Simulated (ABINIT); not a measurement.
A series of runs on KCl (Sylvite).

```cif
data_structure
_symmetry_space_group_name_H-M 'P 1'
_symmetry_Int_Tables_number 1
_cell_length_a 4.4498
_cell_length_b 4.4498
_cell_length_c 4.4498
_cell_angle_alpha 60.000
_cell_angle_beta 60.000
_cell_angle_gamma 60.000
_cell_volume 62.30
loop_
_atom_site_label
_atom_site_type_symbol
_atom_site_fract_x
_atom_site_fract_y
_atom_site_fract_z
_atom_site_occupancy
K1 K 0.00000 0.00000 0.00000 1
Cl2 Cl 0.50000 0.50000 0.50000 1
```

The cell and positions come from the Crystallography Open Database and are kept as given unless a step says otherwise.

Binding of the lowest exciton below the direct gap on several meshes. The term is the screened Coulomb energy of one cell of the mesh. Program: ABINIT 10.8.3.

```tsv
run	mesh cell's Coulomb term (eV)	binding (eV)
12×12×12	0.37	0.843
10×10×10	0.444	0.840
6×6×6	0.7401	0.922
4×4×4	1.11	1.181
```

Question: Fit the values against the mesh cell's Coulomb term by a straight line and predict the withheld run, 8×8×8 (mesh cell's Coulomb term = 0.555). How good is the prediction?

Least squares: the means are x = 0.6661 and y = 0.946 eV; Σ(x − x̄)(y − ȳ) = 0.1564 and Σ(x − x̄)² = 0.3396, so the slope is 0.4607.

binding: 0.640 +0.4607 x eV, with an r.m.s. residual of 0.037 eV. It predicts 0.895 eV; the run gave 0.856 eV, a miss of −0.039 eV, 11 % of the range of the series. The form holds roughly.

With all rows in place the slope between neighbours lies between -0.04121 and +0.698, so the series is no line and its intercept is not to be trusted.

Limits: not at the basis limit.

Wall times in the study that this comes from, which may hold more runs than are used here (ABINIT, PBE, KCl, 2 atoms, cutoff 33 Ha), all on 4 MPI ranks of Arm Neoverse V1, shared host:

| run | k-mesh | bands | empty bands | screening cutoff | wall time |
| --- | --- | --- | --- | --- | --- |
| SCF | 6×6×6 | – | – | – | 11 s |
| states at fixed density | 4×4×4 | 157 | – | – | 89 s |
| BSE | 4×4×4 | 9 | 1 | 3 Ha | 3.9 s |
| states at fixed density | 6×6×6 | 20 | – | – | 8.7 s |
| BSE | 6×6×6 | 9 | 1 | 3 Ha | 17 s |
| states at fixed density | 8×8×8 | 20 | – | – | 15 s |
| BSE | 8×8×8 | 9 | 1 | 3 Ha | 89 s |
| states at fixed density | 10×10×10 | 20 | – | – | 22 s |
| BSE | 10×10×10 | 9 | 1 | 3 Ha | 6.3 min |
| states at fixed density | 12×12×12 | 20 | – | – | 31 s |
| BSE | 12×12×12 | 9 | 1 | 3 Ha | 23 min |

Each time is that of one step. Some steps read the files of earlier runs, which need not all be listed here.

[Paths, hosts, dates, memory and timing lines, banners, echoed tables and standing remarks are left out of the program output.]

[Logs are printed without paths, hosts, clocks, repeated set-up lines and the standing remarks that a program may print on its own settings, such as how far it seeks lower states.]

[Runs of the session that timed out or met a known fault of the program may be left out.]

[Hosts, paths, dates, database ids (printed as entryN), source tags and the programs' standing remarks are cut or masked in the printed files.]

[G0W0 gaps are taken among the corrected bands and points alone; a level outside them can change the order at an edge.]

[Where the unnamed code stands beside ABINIT at settings called matched, ABINIT's density can come from a denser mesh and the files from another edition; pairs whose starting gaps differed by over 0.03 eV were left out, so agreement reads better than it is.]
